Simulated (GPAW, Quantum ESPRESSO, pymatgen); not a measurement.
# Which functional reproduces the cell of Na2Te?

A determination of Na2Te (Inorganic Chemistry 31 2127 1992; from the Crystallography Open Database) has the symmetry Fm-3m by its coordinates and, in the standard setting, a = 7.3000 Å; the temperature isn't stated. Of 1 other database entry left by a screen for date, conditions and known doubts (one for each paper, copies merged, outliers from papers on other subjects dropped), 1 agrees within 0.3 % on the edges; its volume differs by +0.6 %. The edges are given to two decimals, so volume errors under about 0.2 % aren't resolved. The calculations give a static lattice, without the thermal and zero-point expansion that the measured cell holds, so a cell somewhat smaller than measured can be the better one. How near does each level of theory come, and at what cost?

Main program and level: Quantum ESPRESSO 7.5; plane-wave DFT, scalar-relativistic, without spin-orbit coupling; levels PBEsol, LDA, vdW-DF-cx, rVV10, rev-vdW-DF2 and PBEsol-D3(BJ), program as each step says.

### 1. The starting structure

Symmetry: Fm-3m, No. 225, cubic system. Conventional cell: a = 7.300 Å, b = 7.300 Å, c = 7.300 Å, α = 90.00°, β = 90.00°, γ = 90.00°. Nearest to Na lie 4 Te at 3.16 Å. Nearest to Te lie 8 Na at 3.16 Å. Farther neighbours and most contacts between anions are not listed.

### 2. PBEsol, the base run (Quantum ESPRESSO, GBRV 1.5 ultrasoft)

The work starts with PBEsol at the base settings of this series. The cutoff is 544 eV.

pw.in

```
&control
  calculation = 'vc-relax'
  pseudo_dir = './'
  outdir = './tmp'
  disk_io = 'none'
  tstress = .true.
  tprnfor = .true.
  forc_conv_thr = 3.89e-04
  etot_conv_thr = 1.0e-4
  nstep = 60
/
&system
  ibrav = 0
  nat = 3
  ntyp = 2
  ecutwfc = 40
  ecutrho = 240
  occupations = 'smearing'
  smearing = 'fd'
  degauss = 0.00367
/
&electrons
  conv_thr = 1.5e-08
  mixing_beta = 0.4
  electron_maxstep = 120
/
&ions
/
&cell
  press_conv_thr = 0.15
/
ATOMIC_SPECIES
  Na 22.990 na_pbesol_v1.5.uspp.F.UPF
  Te 127.600 te_pbesol_v1.uspp.F.UPF
CELL_PARAMETERS angstrom
  0.00000000 3.65000000 3.65000000
  3.65000000 0.00000000 3.65000000
  3.65000000 3.65000000 0.00000000
ATOMIC_POSITIONS crystal
  Na 0.25000000 0.25000000 0.25000000
  Na 0.75000000 0.75000000 0.75000000
  Te 0.00000000 0.00000000 0.00000000
K_POINTS automatic
  8 8 8 0 0 0
```

Started as:

```bash
$ OMP_NUM_THREADS=1 mpirun -n 4 pw.x -nk 4 -in pw.in > pw.x.log
```

Log:

```text
Program PWSCF v.7.5 starts

     This program is part of the open-source Quantum ESPRESSO suite
     for quantum simulation of materials; please cite
         "P. Giannozzi et al., J. Phys.:Condens. Matter 21 395502 (2009);
         "P. Giannozzi et al., J. Phys.:Condens. Matter 29 465901 (2017);
         "P. Giannozzi et al., J. Chem. Phys. 152 154105 (2020);
          URL
     in publications or presentations arising from this work. More details at

     Parallel version (MPI & OpenMP), running on       4 processor cores
     Number of MPI processes:                 4
     Threads/MPI process:                     1

     MPI processes distributed on     1 nodes
     137651 MiB available memory on the printing compute node when the environment starts

     Current dimensions of program PWSCF are:
     Max number of different atomic species (ntypx) = 10
     Max number of k-points (npk) =  40000
     Max angular momentum in pseudopotentials (lmaxx) =  4
     Message from routine setup:
     using ibrav=0 with symmetry is DISCOURAGED, use correct ibrav instead

     K-points division:     npool     =       4
     Subspace diagonalization in iterative solution of the eigenvalue problem:
     a serial algorithm will be used

     G-vector sticks info
     --------------------
     sticks:   dense  smooth     PW     G-vecs:    dense   smooth      PW
     Sum        1573    1045    313                41151    22371    3695

     Using Slab Decomposition

     bravais-lattice index     =            0
     lattice parameter (alat)  =       9.7545  a.u.
     unit-cell volume          =     656.3042 (a.u.)^3
     number of atoms/cell      =            3
     number of atomic types    =            2
     number of electrons       =        24.00
     number of Kohn-Sham states=           16
     kinetic-energy cutoff     =      40.0000  Ry
     charge density cutoff     =     240.0000  Ry
     scf convergence threshold =      1.5E-08
     mixing beta               =       0.4000
     number of iterations used =            8  plain     mixing
     energy convergence thresh.=      1.0E-04
     force convergence thresh. =      3.9E-04
     press convergence thresh. =      1.5E-01
     Exchange-correlation= SLA  PW   PSX  PSC
                           (   1   4  10   8   0   0   0)
     nstep                     =           60

     celldm(1)=   9.754539  celldm(2)=   0.000000  celldm(3)=   0.000000
     celldm(4)=   0.000000  celldm(5)=   0.000000  celldm(6)=   0.000000

     crystal axes: (cart. coord. in units of alat)
               a(1) = (   0.000000   0.707107   0.707107 )
               a(2) = (   0.707107   0.000000   0.707107 )
               a(3) = (   0.707107   0.707107   0.000000 )

     reciprocal axes: (cart. coord. in units 2 pi/alat)
               b(1) = ( -0.707107  0.707107  0.707107 )
               b(2) = (  0.707107 -0.707107  0.707107 )
               b(3) = (  0.707107  0.707107 -0.707107 )

     PseudoPot. # 1 for Na read from file:
     ./na_pbesol_v1.5.uspp.F.UPF
     Pseudo is Ultrasoft, Zval =  9.0
     Generated by new atomic code, or converted to UPF format
     Using radial grid of  819 points,  5 beta functions with:
                l(1) =   0
                l(2) =   0
                l(3) =   1
                l(4) =   1
                l(5) =   2
     Q(r) pseudized with  8 coefficients,  rinner =    1.250   1.250   1.250
                                                       1.250   1.250

     PseudoPot. # 2 for Te read from file:
     ./te_pbesol_v1.uspp.F.UPF
     Pseudo is Ultrasoft + core correction, Zval =  6.0
     Generated by new atomic code, or converted to UPF format
     Using radial grid of  891 points,  5 beta functions with:
                l(1) =   0
                l(2) =   0
                l(3) =   1
                l(4) =   1
                l(5) =   2
     Q(r) pseudized with  6 coefficients,  rinner =    1.800   1.800   1.800
                                                       1.800   1.800

     atomic species   valence    mass     pseudopotential
     Na                9.00    22.99000     Na( 1.00)
     Te                6.00   127.60000     Te( 1.00)

     48 Sym. Ops., with inversion, found

   Cartesian axes

     site n.     atom                  positions (alat units)
         1        Na     tau(   1) = (   0.3535534   0.3535534   0.3535534  )
         2        Na     tau(   2) = (   1.0606602   1.0606602   1.0606602  )
         3        Te     tau(   3) = (   0.0000000   0.0000000   0.0000000  )

     number of k points=    29  Fermi-Dirac smearing, width (Ry)=  0.0037
     [... k-point list left out ...]

     Dense  grid:    41151 G-vectors     FFT dimensions: (  50,  50,  50)

     Smooth grid:    22371 G-vectors     FFT dimensions: (  40,  40,  40)

     Estimated max dynamical RAM per process >      57.42 MB

     Estimated total dynamical RAM >     199.54 MB

     Initial potential from superposition of free atoms

     starting charge      23.9869, renormalised to      24.0000
     Starting wfcs are   14 randomized atomic wfcs +    2 random wfcs

     total cpu time spent up to now is        0.9 secs

     per-process dynamical memory:    47.0 Mb

     Self-consistent Calculation

[...]
kinetic-energy cutoff     =      40.0000  Ry
     charge density cutoff     =     240.0000  Ry
     scf convergence threshold =      1.5E-10
     mixing beta               =       0.4000
     number of iterations used =            8  plain     mixing
     press convergence thresh. =      1.5E-01
     Exchange-correlation= SLA  PW   PSX  PSC
                           (   1   4  10   8   0   0   0)

     celldm(1)=   9.754539  celldm(2)=   0.000000  celldm(3)=   0.000000
     celldm(4)=   0.000000  celldm(5)=   0.000000  celldm(6)=   0.000000

     crystal axes: (cart. coord. in units of alat)
               a(1) = (   0.000000   0.702609   0.702609 )
               a(2) = (   0.702609   0.000000   0.702609 )
               a(3) = (   0.702609   0.702609   0.000000 )

     reciprocal axes: (cart. coord. in units 2 pi/alat)
               b(1) = ( -0.711634  0.711634  0.711634 )
               b(2) = (  0.711634 -0.711634  0.711634 )
               b(3) = (  0.711634  0.711634 -0.711634 )

     PseudoPot. # 1 for Na read from file:
     ./na_pbesol_v1.5.uspp.F.UPF
     Pseudo is Ultrasoft, Zval =  9.0
     Generated by new atomic code, or converted to UPF format
     Using radial grid of  819 points,  5 beta functions with:
[...]
Q(r) pseudized with  8 coefficients,  rinner =    1.250   1.250   1.250
                                                       1.250   1.250

     PseudoPot. # 2 for Te read from file:
     ./te_pbesol_v1.uspp.F.UPF
     Pseudo is Ultrasoft + core correction, Zval =  6.0
     Generated by new atomic code, or converted to UPF format
     Using radial grid of  891 points,  5 beta functions with:
                l(1) =   0
                l(2) =   0
                l(3) =   1
                l(4) =   1
                l(5) =   2
     Q(r) pseudized with  6 coefficients,  rinner =    1.800   1.800   1.800
                                                       1.800   1.800

     atomic species   valence    mass     pseudopotential
     Na                9.00    22.99000     Na( 1.00)
     Te                6.00   127.60000     Te( 1.00)

     48 Sym. Ops., with inversion, found

   Cartesian axes

     site n.     atom                  positions (alat units)
         1        Na     tau(   1) = (   0.3513044   0.3513044   0.3513044  )
         2        Na     tau(   2) = (   1.0539132   1.0539132   1.0539132  )
         3        Te     tau(   3) = (   0.0000000  -0.0000000  -0.0000000  )

     number of k points=    29  Fermi-Dirac smearing, width (Ry)=  0.0037
     [... k-point list left out ...]

     Dense  grid:    40533 G-vectors     FFT dimensions: (  48,  48,  48)

     Smooth grid:    22123 G-vectors     FFT dimensions: (  40,  40,  40)

     Estimated max dynamical RAM per process >      56.35 MB

     Estimated total dynamical RAM >     195.71 MB

     Initial potential from superposition of free atoms

     starting charge      23.9869, renormalised to      24.0000
     Starting wfcs are   14 randomized atomic wfcs +    2 random wfcs

[...]
per-process dynamical memory:    45.6 Mb

     Self-consistent Calculation

[...]
total energy              =    -216.96148997 Ry
[...]
iteration #  6     ecut=    40.00 Ry     beta= 0.40
     Davidson diagonalization with overlap
     ethr =  4.53E-09,  avg # of iterations =  2.1

     total cpu time spent up to now is       30.5 secs

     total energy              =    -216.96149055 Ry
     estimated scf accuracy    <       0.00000015 Ry

     iteration #  7     ecut=    40.00 Ry     beta= 0.40
     Davidson diagonalization with overlap
     ethr =  6.26E-10,  avg # of iterations =  2.0

     total cpu time spent up to now is       31.2 secs

     total energy              =    -216.96149066 Ry
     estimated scf accuracy    <       0.00000002 Ry

     iteration #  8     ecut=    40.00 Ry     beta= 0.40
     Davidson diagonalization with overlap
     ethr =  6.98E-11,  avg # of iterations =  2.0

     total cpu time spent up to now is       31.8 secs

     total energy              =    -216.96149069 Ry
     estimated scf accuracy    <          2.0E-09 Ry

     iteration #  9     ecut=    40.00 Ry     beta= 0.40
     Davidson diagonalization with overlap
     ethr =  8.19E-12,  avg # of iterations =  2.5

     total cpu time spent up to now is       32.5 secs

     total energy              =    -216.96149070 Ry
     estimated scf accuracy    <          4.1E-10 Ry

     iteration # 10     ecut=    40.00 Ry     beta= 0.40
     Davidson diagonalization with overlap
     ethr =  1.70E-12,  avg # of iterations =  2.0

     total cpu time spent up to now is       33.1 secs

     End of self-consistent calculation
     [... eigenvalues left out ...]
     the Fermi energy is     2.8292 ev

!    total energy              =    -216.96149071 Ry
     estimated scf accuracy    <          4.1E-11 Ry
     smearing contrib. (-TS)   =      -0.00000000 Ry
     internal energy E=F+TS    =    -216.96149071 Ry

     The total energy is F=E-TS. E is the sum of the following terms:
     one-electron contribution =    -173.89320533 Ry
     hartree contribution      =      91.32324779 Ry
     xc contribution           =     -42.64755121 Ry
     ewald contribution        =     -91.74398196 Ry

     convergence has been achieved in  10 iterations

     Forces acting on atoms (cartesian axes, Ry/au):

     atom    1 type  1   force =     0.00000000   -0.00000000   -0.00000000
     atom    2 type  1   force =    -0.00000000    0.00000000    0.00000000
     atom    3 type  2   force =    -0.00000000    0.00000000    0.00000000

     Total force =     0.000000     Total SCF correction =     0.000000

     Computing stress (Cartesian axis) and pressure

          total   stress  (Ry/bohr**3)                   (kbar)     P=        0.00
   0.00000003   0.00000000  -0.00000000            0.00        0.00       -0.00
   0.00000000   0.00000003   0.00000000            0.00        0.00        0.00
   0.00000000   0.00000000   0.00000003            0.00        0.00        0.00

     Message from routine punch:
     Nothing written, as per user request (disk_io='none')

     [... timings left out ...]
=------------------------------------------------------------------------------=
   JOB DONE.
=------------------------------------------------------------------------------=
```

It took 34 s on 4 MPI ranks of Arm Neoverse V1, shared host; peak memory 0.35 GiB; 2.3 min of CPU time.

Relaxation path:

```tsv
step	energy less that of the first step (eV)	largest force (eV/Å)	volume (Å³)
1	0.0000	0.0000	97.25
2	-0.0004	0.0000	97.07
3	-0.0009	0.0000	96.79
4	-0.0015	0.0000	96.38
5	-0.0021	0.0000	95.76
6	-0.0021	0.0000	95.41
7	-0.0021	0.0000	95.41
```

```tsv
conventional cell, symmetrised	before	after	change
a (Å)	7.300	7.254	-0.6 %
b (Å)	7.300	7.254	-0.6 %
c (Å)	7.300	7.254	-0.6 %
volume (Å³/atom)	32.42	31.80	-1.9 %
```

Final coordinates:

```cif
data_structure
_symmetry_space_group_name_H-M 'P 1'
_symmetry_Int_Tables_number 1
_cell_length_a 5.1290
_cell_length_b 5.1290
_cell_length_c 5.1290
_cell_angle_alpha 60.000
_cell_angle_beta 60.000
_cell_angle_gamma 60.000
_cell_volume 95.41
loop_
_atom_site_label
_atom_site_type_symbol
_atom_site_fract_x
_atom_site_fract_y
_atom_site_fract_z
_atom_site_occupancy
Na1 Na 0.25000 0.25000 0.25000 1
Na2 Na 0.75000 0.75000 0.75000 1
Te3 Te 0.00000 0.00000 0.00000 1
```

Quantum ESPRESSO ends a cell relaxation with one calculation on a basis chosen anew, whose energy isn't comparable with those of the walk. The program keeps the symmetry of the start, so no distortion to lower symmetry was tested.

Conventional cell: a = 7.2536 Å (-0.64 %); volume 31.803 Å³ an atom.

PBEsol: volume error -1.9 %.

### 3. LDA

The local density approximation comes next; it usually gives cells that are too small.

pw.in, as its differences from that of step 2:

```diff
@@ -32,4 +32,4 @@
 ATOMIC_SPECIES
-  Na 22.990 na_pbesol_v1.5.uspp.F.UPF
-  Te 127.600 te_pbesol_v1.uspp.F.UPF
+  Na 22.990 na_lda_v1.5.uspp.F.UPF
+  Te 127.600 te_lda_v1.uspp.F.UPF
 CELL_PARAMETERS angstrom
```

Log:

```text
[banner, memory and clock lines left out]
Program PWSCF v.7.5 starts

          URL

     Message from routine setup:
     using ibrav=0 with symmetry is DISCOURAGED, use correct ibrav instead

     G-vector sticks info

     bravais-lattice index     =            0
     lattice parameter (alat)  =       9.7545  a.u.
     unit-cell volume          =     656.3042 (a.u.)^3
     number of atoms/cell      =            3
[...]
Total force =     0.000000     Total SCF correction =     0.000000

     Computing stress (Cartesian axis) and pressure

          total   stress  (Ry/bohr**3)                   (kbar)     P=        0.11
[...]
0.00000000   0.00000075   0.00000000            0.00        0.11        0.00
  -0.00000000   0.00000000   0.00000075           -0.00        0.00        0.11

     Message from routine punch:
     Nothing written, as per user request (disk_io='none')

     [... timings left out ...]
[key lines of the parts left out:]
!    total energy              =    -217.00561012 Ry
the Fermi energy is     3.0006 ev
convergence has been achieved in  11 iterations
```

Run time: 39 s. Hardware: 4 MPI ranks; peak memory 0.34 GiB.

Conventional cell: a = 7.1173 Å (-2.50 %); volume 30.044 Å³ an atom.

LDA: volume error -7.3 %, against -1.9 % for PBEsol; the edges move by 1.88 % at most.

### 4. vdW-DF-cx

vdW-DF-cx is a nonlocal functional that holds dispersion in the density itself; it runs on the PBE potentials.

pw.in, as its differences from that of step 3:

```diff
@@ -20,2 +20,3 @@
   degauss = 0.00367
+  input_dft = 'vdw-df-cx'
 /
@@ -32,4 +33,4 @@
 ATOMIC_SPECIES
-  Na 22.990 na_lda_v1.5.uspp.F.UPF
-  Te 127.600 te_lda_v1.uspp.F.UPF
+  Na 22.990 na_pbe_v1.5.uspp.F.UPF
+  Te 127.600 te_pbe_v1.uspp.F.UPF
 CELL_PARAMETERS angstrom
```

Log:

```text
[banner, memory and clock lines left out]
Program PWSCF v.7.5 starts

          URL

     IMPORTANT: XC functional enforced from input :
     Exchange-correlation= VDW-DF-CX
                           (   1   4  27   0   1   0   0)
     Any further DFT definition will be discarded
     Please, verify this is what you really want

     Message from routine setup:
     using ibrav=0 with symmetry is DISCOURAGED, use correct ibrav instead

[...]
-0.00000000  -0.00000000  -0.00000000           -0.00       -0.00       -0.00

     Message from routine punch:
     Nothing written, as per user request (disk_io='none')

     [... timings left out ...]
Note: The following floating-point exceptions are signalling: IEEE_UNDERFLOW_FLAG
Note: The following floating-point exceptions are signalling: IEEE_UNDERFLOW_FLAG
Note: The following floating-point exceptions are signalling: IEEE_UNDERFLOW_FLAG
Note: The following floating-point exceptions are signalling: IEEE_UNDERFLOW_FLAG
[key lines of the parts left out:]
!    total energy              =    -217.17925669 Ry
the Fermi energy is     2.6846 ev
convergence has been achieved in  11 iterations
```

The job ended after 68 s (4 MPI ranks; peak memory 0.68 GiB).

Conventional cell: a = 7.3256 Å (+0.35 %); volume 32.761 Å³ an atom.

vdW-DF-cx: volume error +1.1 %, against -1.9 % for PBEsol; the edges move by 0.99 % at most.

### 5. PBEsol, fixed cell

Holding the measured cell shows how hard the functional pushes on it.

pw.in, as its differences from that of step 4:

```diff
@@ -1,3 +1,3 @@
 &control
-  calculation = 'vc-relax'
+  calculation = 'relax'
   pseudo_dir = './'
@@ -20,3 +20,2 @@
   degauss = 0.00367
-  input_dft = 'vdw-df-cx'
 /
@@ -29,8 +28,5 @@
 /
-&cell
-  press_conv_thr = 0.15
-/
 ATOMIC_SPECIES
-  Na 22.990 na_pbe_v1.5.uspp.F.UPF
-  Te 127.600 te_pbe_v1.uspp.F.UPF
+  Na 22.990 na_pbesol_v1.5.uspp.F.UPF
+  Te 127.600 te_pbesol_v1.uspp.F.UPF
 CELL_PARAMETERS angstrom
```

Log:

```text
[banner, memory and clock lines left out]
Program PWSCF v.7.5 starts

          URL

     Message from routine setup:
     using ibrav=0 with symmetry is DISCOURAGED, use correct ibrav instead

     G-vector sticks info

     bravais-lattice index     =            0
     lattice parameter (alat)  =       9.7545  a.u.
     unit-cell volume          =     656.3042 (a.u.)^3
     number of atoms/cell      =            3
[...]
End of BFGS Geometry Optimization

     Final energy             =    -216.9613349698 Ry
Begin final coordinates

ATOMIC_POSITIONS (crystal)
Na               0.2500000000        0.2500000000        0.2500000000
Na               0.7500000000        0.7500000000        0.7500000000
Te               0.0000000000        0.0000000000        0.0000000000
End final coordinates

     Message from routine punch:
     Nothing written, as per user request (disk_io='none')

     [... timings left out ...]
[key lines of the parts left out:]
!    total energy              =    -216.96133497 Ry
the Fermi energy is     2.6867 ev
convergence has been achieved in   7 iterations
```

Run time: 6.7 s. Hardware: 4 MPI ranks; peak memory 0.33 GiB.

Fixed cell: the pressure is -0.4 GPa, so this level wants a smaller cell.

[end of part 1 of 2]

[Logs are printed without paths, hosts, clocks, repeated set-up lines and the standing remarks that a program may print on its own settings, such as how far it seeks lower states.]

[Hosts, paths, dates, database ids (printed as entryN), source tags and the programs' standing remarks are cut or masked in the printed files.]

[Quantum ESPRESSO's closing line is left out.]
